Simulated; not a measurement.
# Charge state +1 of P_Sn in SnO2 (P4_2/mnm), part 2 of 2

One charge state (+1) of a substitutional impurity in SnO2 (P4_2/mnm), run in a cell of 72 host atoms with 1 Sn taken out and 1 P put in.

Plane-wave PAW DFT, r2SCAN; relaxation and single points of a defect supercell at fixed charge in a uniform background.

So far: Set-up; Relaxation, r2SCAN.

### 3. Single point on the relaxed structure

Level of this step: plane-wave PAW DFT, r2SCAN; single point of a charged defect supercell on the structure relaxed with r2SCAN; PAW set soft_1.

The relaxed structure is kept and the sampling changed to a 2×2×2 shifted mesh. This run also reports how far each state near the gap is spread.

The sampling is now a 2×2×2 shifted mesh.

qp1.point/input.yaml reads:

```yaml
crystal:
  checkpoint: "../qp1.relax.run"
  host: checkpoint
total_charge: 1
basis:
  ecutwfc: 500
  xc_grid: 2
hamiltonian:
  xc: r2scan
  pseudopotentials: { kind: paw, paw: { folder: soft_1 } }
kpoints:
  mp_grid: { grid: [2, 2, 2], shift: [0.5, 0.5, 0.5] }
scf:
  occupations: { method: fermi_dirac, width: 0.01 }
  max_iter: 100
output:
  forces: true
  eigenvalues: true
  charged_corrections:
    epsilon: [4.6, 4.6, 4.91]
    static_epsilon: [13.48, 13.48, 10.42]
    defect_position: [0.5, 0.5, 0.666667]
  eigenstates: { localisation: true }
  populations: true
  band_densities: [{ bands: [v1, v1] }, { bands: [c1, c1] }]
  write_density: true
  write_potential: true
  volumetric_format: npy
checkpoint:
  read: "../qp1.relax.run"
  write: "../qp1.point.run"
  compress: false
  write_wavefunctions: false
  write_every: 100000
```

Started as:

```sh
$ dft run input.yaml --threads 8 --pin off --max-ram 15073MiB --backend cpu --events-out ev --progress --plain --runs-dir out
```

Numbers of over 12 decimals in the logs are rounded to 6 here.

What it wrote:

```text
[...]
crystal.checkpoint: the structure is that of <dir>, a `relax` run, at its step 6: its result, under r2scan at a charge of 1 e; 72 atoms read, 0 with a starting moment; crystal.structure_sha256 for this input is
[...]
Crystal: 72 atoms, lattice volume = 869.415 Å³
Basis set: ecut = 500 eV, 22119 PW (Γ), exchange–correlation on 144×144×144 points (8 copies of the dense FFT grid, shifted against one another)
Bands: 379, of which v1, the nominal top of the filled ones, is band 307 counted from 1 (306 counted from 0)
Symmetry: 1 space group operations
[...]
k-points: 4 of 8 (time reversal used)
[...]
Stability of the state it starts from, as read at its close in the unpolarized treatment: not read negative (Ritz values of 1 − χ₀K, real part plus size of imaginary part, from 0.98 to 1.2, by its mixing steps under no symmetry)
[...]
SCF iter   5: F=-166960.363823 eV  HF=-166960.363823 eV  |F-HF|=2.67e-8  |Δ(HF+E_count)|=   6.32e-8  Δρ=2.55e-6  dr2=4.15e-8  dr2_τ=5.19e-9  ethr=1.63e-11  ⟨swp⟩=15.2  Hψ=11733  notcnv=0
SCF 1 converged in 5 iterations: F = -166960.363823 eV  dr2 = 4.15e-8
[...]
SCF converged after 5 iterations
Free energy (F): -166960.363823 eV
[...]
Internal energy: -166960.363823 eV  (E = F + TS)
E sigma→0 (E₀):  -166960.363823 eV
Fermi energy:    10.057074 eV
[...]
--- Forces (eV/Å), atoms counted from 1 ---
  atom   1  Sn    -0.00067681    -0.00048331    -0.00115290
  atom   2  Sn     0.00234027     0.00053708     0.00069496
  [... 15 atoms left out ...]
  atom  18  O      0.00922883     0.00836300     0.00080329
  [... 9 atoms left out ...]
  atom  28  O     -0.01158188     0.00481726     0.00928843
  [... 5 atoms left out ...]
  atom  34  O     -0.00373289     0.01236813    -0.00832977
  [... 10 atoms left out ...]
  atom  45  O      0.00493944    -0.01128708     0.00720069
  [... 5 atoms left out ...]
  atom  51  O      0.01122390    -0.00629858    -0.00963105
  [... 2 atoms left out ...]
  atom  54  O     -0.00093163    -0.00039058     0.00081240
  [... 1 atom left out ...]
  atom  56  Sn    -0.00146672    -0.00133329     0.01095663
  [... 5 atoms left out ...]
  atom  62  Sn     0.00027930    -0.00215105    -0.01059444
  [... 5 atoms left out ...]
  atom  68  P     -0.00026570     0.00229315     0.00155229
  [... 2 atoms left out ...]
  atom  71  O     -0.00526795    -0.00493768     0.00143595
  [... 1 atom left out ...]
  max |Σ_I F_I| component: 1.30e-3 eV/Å
[...]
F Makov-Payne    = n/a  (the rows are of the electrons' constant alone; dft place-levels tells what screens the charge)
[...]
--- Band table (eV) ---
[...]
[... further k-points left out ...]
--- Löwdin populations: 72 sites ---
  site symbol       q [e]
     0     Sn     12.1380
     1     Sn     12.1459
  [... 15 atoms left out ...]
    17      O      6.7818
  [... 9 atoms left out ...]
    27      O      6.7752
  [... 5 atoms left out ...]
    33      O      6.7752
  [... 10 atoms left out ...]
    44      O      6.7752
  [... 5 atoms left out ...]
    50      O      6.7752
  [... 2 atoms left out ...]
    53      O      6.8533
  [... 1 atom left out ...]
    55     Sn     12.1570
  [... 5 atoms left out ...]
    61     Sn     12.1570
  [... 5 atoms left out ...]
    67      P      3.0270
  [... 2 atoms left out ...]
    70      O      6.7818
  [... 1 atom left out ...]
  spilling = 0.005220 (of n_electrons = 614.000000)
--- Band densities, each state counted as filled ---
  window                                       electrons  max residual (eV)  cut levels
  bands: [v1, v1]                               2.000000             2.5e-9           0
  bands: [c1, c1]                               2.000000             4.7e-4           0
```

Run time: 89 s. Hardware: 8 threads of Arm Neoverse V1, shared host; peak memory 7.2 GiB.

Under r2SCAN at a 2×2×2 shifted mesh the largest force component on this structure is 0.01 eV/Å.

States next to the filling edge at the first k-point, on the run's own zero (eigenstates.tsv). The participation number counts the atoms that a state is spread over, of 72; bands count from 0.

```csv
spin,band,energy (eV),occupation,participation,largest share on,share
both,301,8.182,2.00,34.6,O17,0.05
both,302,8.218,2.00,20.4,O11,0.11
both,303,8.232,2.00,40.0,O71,0.04
both,304,8.263,2.00,31.7,O5,0.06
both,305,8.459,2.00,34.1,O71,0.07
both,306,8.732,2.00,12.1,O71,0.16
both,307,11.390,0.00,68.5,Sn56,0.02
both,308,12.761,0.00,38.1,Sn56,0.07
both,309,12.954,0.00,48.3,Sn26,0.03
both,310,13.130,0.00,66.7,Sn67,0.03
both,311,13.630,0.00,57.3,Sn67,0.03
```

Under r2SCAN at the first k-point of a 2×2×2 shifted mesh, the highest filled state is spread over 12 of 72 atoms, and the lowest empty one, 2.66 eV above it, is spread over 69 of 72 atoms.

Löwdin populations of the atoms near the centre, and their excess over far atoms of the same element, which can also hold differences between inequivalent host sites (the log counts sites from 0):

```
atom  distance from the centre (Å)  electrons  excess
 P68                          0.01      3.027       -
 O45                          1.76      6.775  -0.078
 O28                          1.77      6.775  -0.078
 O51                          1.77      6.775  -0.078
 O34                          1.78      6.775  -0.078
 O71                          1.81      6.782  -0.071
 O18                          1.81      6.782  -0.071
Sn62                          3.14     12.157   0.018
```

Smooth density of the highest filled band in the ab plane at fractional z = 0.667, through the centre, with atoms of Sn and O and P within 0.45 Å of it.

Values in Å⁻³, 13 rows by 16 columns, each cell a mean:
```
0.00 0.00 0.00 0.00 0.00 0.00 0.00 0.00 0.00 0.00 0.00 0.00 0.00 0.00 0.00 0.00
0.00 0.00 0.00 0.00 0.01 0.03 0.01 0.00 0.00 0.00 0.00 0.00 0.01 0.02 0.00 0.00
0.00 0.00 0.00 0.00 0.00 0.01 0.01 0.00 0.00 0.00 0.00 0.00 0.00 0.01 0.01 0.00
0.00 0.01 0.01 0.00 0.00 0.00 0.00 0.00 0.01 0.07 0.06 0.00 0.00 0.00 0.00 0.00
0.00 0.01 0.03 0.01 0.00 0.00 0.00 0.00 0.01 0.23 0.35 0.08 0.01 0.00 0.00 0.00
0.00 0.00 0.00 0.00 0.00 0.00 0.00 0.00 0.00 0.01 0.17 0.06 0.01 0.00 0.00 0.00
0.00 0.00 0.00 0.00 0.01 0.01 0.00 0.00 0.00 0.00 0.00 0.00 0.00 0.00 0.00 0.00
0.00 0.00 0.00 0.00 0.04 0.29 0.07 0.01 0.00 0.00 0.00 0.00 0.00 0.01 0.00 0.00
0.00 0.00 0.00 0.00 0.02 0.14 0.36 0.04 0.00 0.00 0.00 0.00 0.00 0.02 0.02 0.00
0.00 0.00 0.00 0.00 0.00 0.01 0.04 0.01 0.00 0.00 0.00 0.00 0.00 0.00 0.00 0.00
0.00 0.01 0.02 0.01 0.00 0.00 0.00 0.00 0.00 0.01 0.03 0.00 0.00 0.00 0.00 0.00
0.00 0.00 0.01 0.01 0.00 0.00 0.00 0.00 0.00 0.00 0.01 0.01 0.00 0.00 0.00 0.00
0.00 0.00 0.00 0.00 0.00 0.00 0.00 0.00 0.00 0.00 0.00 0.00 0.00 0.00 0.00 0.00
```
Columns run along a (9.5 Å), rows up along b (9.5 Å). Atoms in or near the plane, at fractional coordinates: Sn at (0.00, 0.00), O at (0.16, 0.16), O at (0.37, 0.37), Sn at (0.00, 0.50), O at (0.15, 0.66), O at (0.34, 0.85), Sn at (0.50, 0.00), O at (0.65, 0.15), O at (0.85, 0.34), P at (0.50, 0.50), O at (0.63, 0.63), O at (0.84, 0.84).

Smooth density of the lowest empty band in the ab plane at fractional z = 0.667, through the centre, with atoms of Sn and O and P within 0.45 Å of it.

Ten even steps from '_' (-0.39 × 1e-2 Å⁻³) to '@' (3.74 × 1e-2 Å⁻³), each cell a mean:
```
__..::::....______........__....::......____....::::__
::::::......____............::::........__........::::
::..........__..::--::................__....::::....::
................++%%==....................==@@++::....
................::==::..__................::##++......
________..............__________..................____
____....::..........____________..............______..
......--%%==..............____..--==::................
......--**==..__................++%%==................
::............____......::::::..::==::..__..........::
..........________....::======--......____........::..
__..::......______....--==..::==::..________....::..__
__..::......______....::==::--==::....______..........
..::..........__..::....::----::......____............
................::****::..............____..----......
................::****::..................::%%**::....
....................::....________..........====....__
________..............______________..............____
..__....--::..............______..::::........______..
......--@@%%::..................::**##::..............
......::++++..__................::++**::..............
::::..........__........::::............____......::::
..::::......____......::..............____......::::..
__..::::....____......::..____..........__......::::__
```
Columns run along a (9.5 Å), rows up along b (9.5 Å). Atoms in or near the plane, at fractional coordinates: Sn at (0.00, 0.00), O at (0.16, 0.16), O at (0.37, 0.37), Sn at (0.00, 0.50), O at (0.15, 0.66), O at (0.34, 0.85), Sn at (0.50, 0.00), O at (0.65, 0.15), O at (0.85, 0.34), P at (0.50, 0.50), O at (0.63, 0.63), O at (0.84, 0.84).

Valence density in the ab plane at fractional z = 0.667, through the centre, with atoms of Sn and O and P within 0.45 Å of it. It is the smooth field of the valence electrons, not physical close to the nuclei.

Ten even steps from '_' (0 e/Å³) to '@' (11 e/Å³), each cell a mean:
```
##==____________________==##**::__________________::**
::..____________________..::..______________________..
________________::==::..__________________..--::..____
________________--**==..__________________::**++::____
________________..--::____________________..----..____
______________________________________________________
______....____________________________________________
____..==++::____________________::--..________________
____..==++--__________________..==**--________________
______....____________________..::--::________________
==::______________________________________________..--
@@++..____________________________________________::%%
##==______________________________________________::**
::..______________......____________________________..
________________..++++::____________________----..____
________________..==++::__________________..++**--____
__________________....______________________::--..____
______________________________________________________
______......______________________....________________
______--**--..__________________..====..______________
______--++--..__________________::++++::______________
______......____________________..::::________________
==::____________________::==--..__________________..--
@@++..________________..++@@%%--__________________::%%
```
Columns run along a (9.5 Å), rows up along b (9.5 Å). Atoms in or near the plane, at fractional coordinates: Sn at (0.00, 0.00), O at (0.16, 0.16), O at (0.37, 0.37), Sn at (0.00, 0.50), O at (0.15, 0.66), O at (0.34, 0.85), Sn at (0.50, 0.00), O at (0.65, 0.15), O at (0.85, 0.34), P at (0.50, 0.50), O at (0.63, 0.63), O at (0.84, 0.84).

From the caveats of place-levels on the r2SCAN run of this state at a 2×2×2 shifted mesh, each cut to its opening words:

- charge +1: it parts from the run at its places by a charge that spreads by about 4.3 Å along one vector (1.7 Å or more is wide), by its potential at epsilon [4.6, 4.6, [...]
- charge +1: its displacements don't fall off away from the defect: farther atoms stand 0.014 Å off the host's places

### 4. Outcome

- charge: +1
- total moment: none, the run has no spin polarisation
- energy gained in the first finished relaxation of this state as set up: 5.22 eV, from the randomly displaced start
- largest displacement from the ideal sites: 0.31 Å
- neighbours of P68: O 1.77, O 1.77, O 1.77, O 1.77, O 1.81, O 1.81 Å
- move of P68 off its site: 0.00 Å
- highest filled state at the first k-point: spread over 12 of 72 atoms
- lowest empty state at the first k-point: 2.66 eV above it, spread over 69 of 72 atoms

What this shows: At charge +1 the cell relaxes by 5.22 eV from its start (a figure that depends in part on that start) in its first finished relaxation; after the last one (r2SCAN) atoms stand up to 0.31 Å from the ideal sites; at the first k-point the highest filled state is spread over 12 of 72 atoms and the lowest empty one lies 2.66 eV above it. place-levels (r2SCAN) holds charge +1 at 0 μB, and puts (+1/0) at 1.81 eV (with band filling) (no change of the lowest state) above the valence top, with a gap of 1.80 eV. The energy fell by 5.224 eV from the randomly displaced start; against the sites as typed, O45 ends farthest off, by 0.31 Å, once the mean shift is taken out. Against a neutral run at the same places, place-levels reads the difference in charge as wide (4.32 Å where it is widest against the cell, wide from 1.66 Å); the carrier so read can be that of either run. Keep in mind: r2SCAN makes the gap too small and tends to spread out bound carriers; spin–orbit coupling, which can matter with heavy atoms, is left out.

[Logs are printed without paths, hosts, clocks, repeated set-up lines and the standing remarks that a program may print on its own settings, such as how far it seeks lower states.]

[Hosts, paths, dates, database ids (printed as entryN), source tags and the programs' standing remarks are cut or masked in the printed files.]

[A defect's name tells the site on which it was built; relaxed atoms can leave that site.]

[For some hosts the program warned that the k-mesh of the response run may be too coarse for force constants and the static dielectric constant; such warnings are not shown here.]
